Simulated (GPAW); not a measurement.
Entries from a set of simulations; values are calculated unless marked as measured.

```xyz
3
Lattice="3.521 0.000 0.000 -1.761 3.049 0.000 0.000 0.000 17.916" Properties=species:S:1:pos:R:3 subject="Monolayer T-ZrS2, strain -3 %: surface electronic structure" method="DFT, PBEsol, PAW datasets of GPAW, plane waves, scalar-relativistic" program="GPAW 26.7.0" settings_of_one_run="cutoff 420 eV, 12×12×1 k-mesh, Fermi-Dirac occupations, smearing width 0.02 eV, gpaw pw, DOS method Gaussian, spectral half width 0.05 eV, supercell matrix ([1, 0, 0], [0, 1, 0], [0, 0, 1]), weights of the smooth orbitals' Fourier coefficients, renormalised" cost="2 runs, 2.8 min in all on 2 MPI ranks of Intel Xeon at 2.80GHz (Skylake/Cascade Lake), shared host (the runs of this entry)" notes="The affinity uses the Kohn–Sham gap, which is too small, so the true affinity is lower and the true ionisation potential usually higher." ionisation_potential="6.13 eV" electron_affinity_kohn_sham="5.50 eV"
S     0.000    2.033   10.455
Zr    0.000    0.000    8.958
S     1.761    1.016    7.461
```

[Logs are printed without paths, hosts, clocks, repeated set-up lines and the standing remarks that a program may print on its own settings, such as how far it seeks lower states.]

[Hosts, paths, dates, database ids (printed as entryN), source tags and the programs' standing remarks are cut or masked in the printed files.]

[Maps of the electrostatic potential energy from the unnamed code leave out the sawtooth potential of an applied field or a dipole correction, so their vacuum need not be flat; work functions include it.]
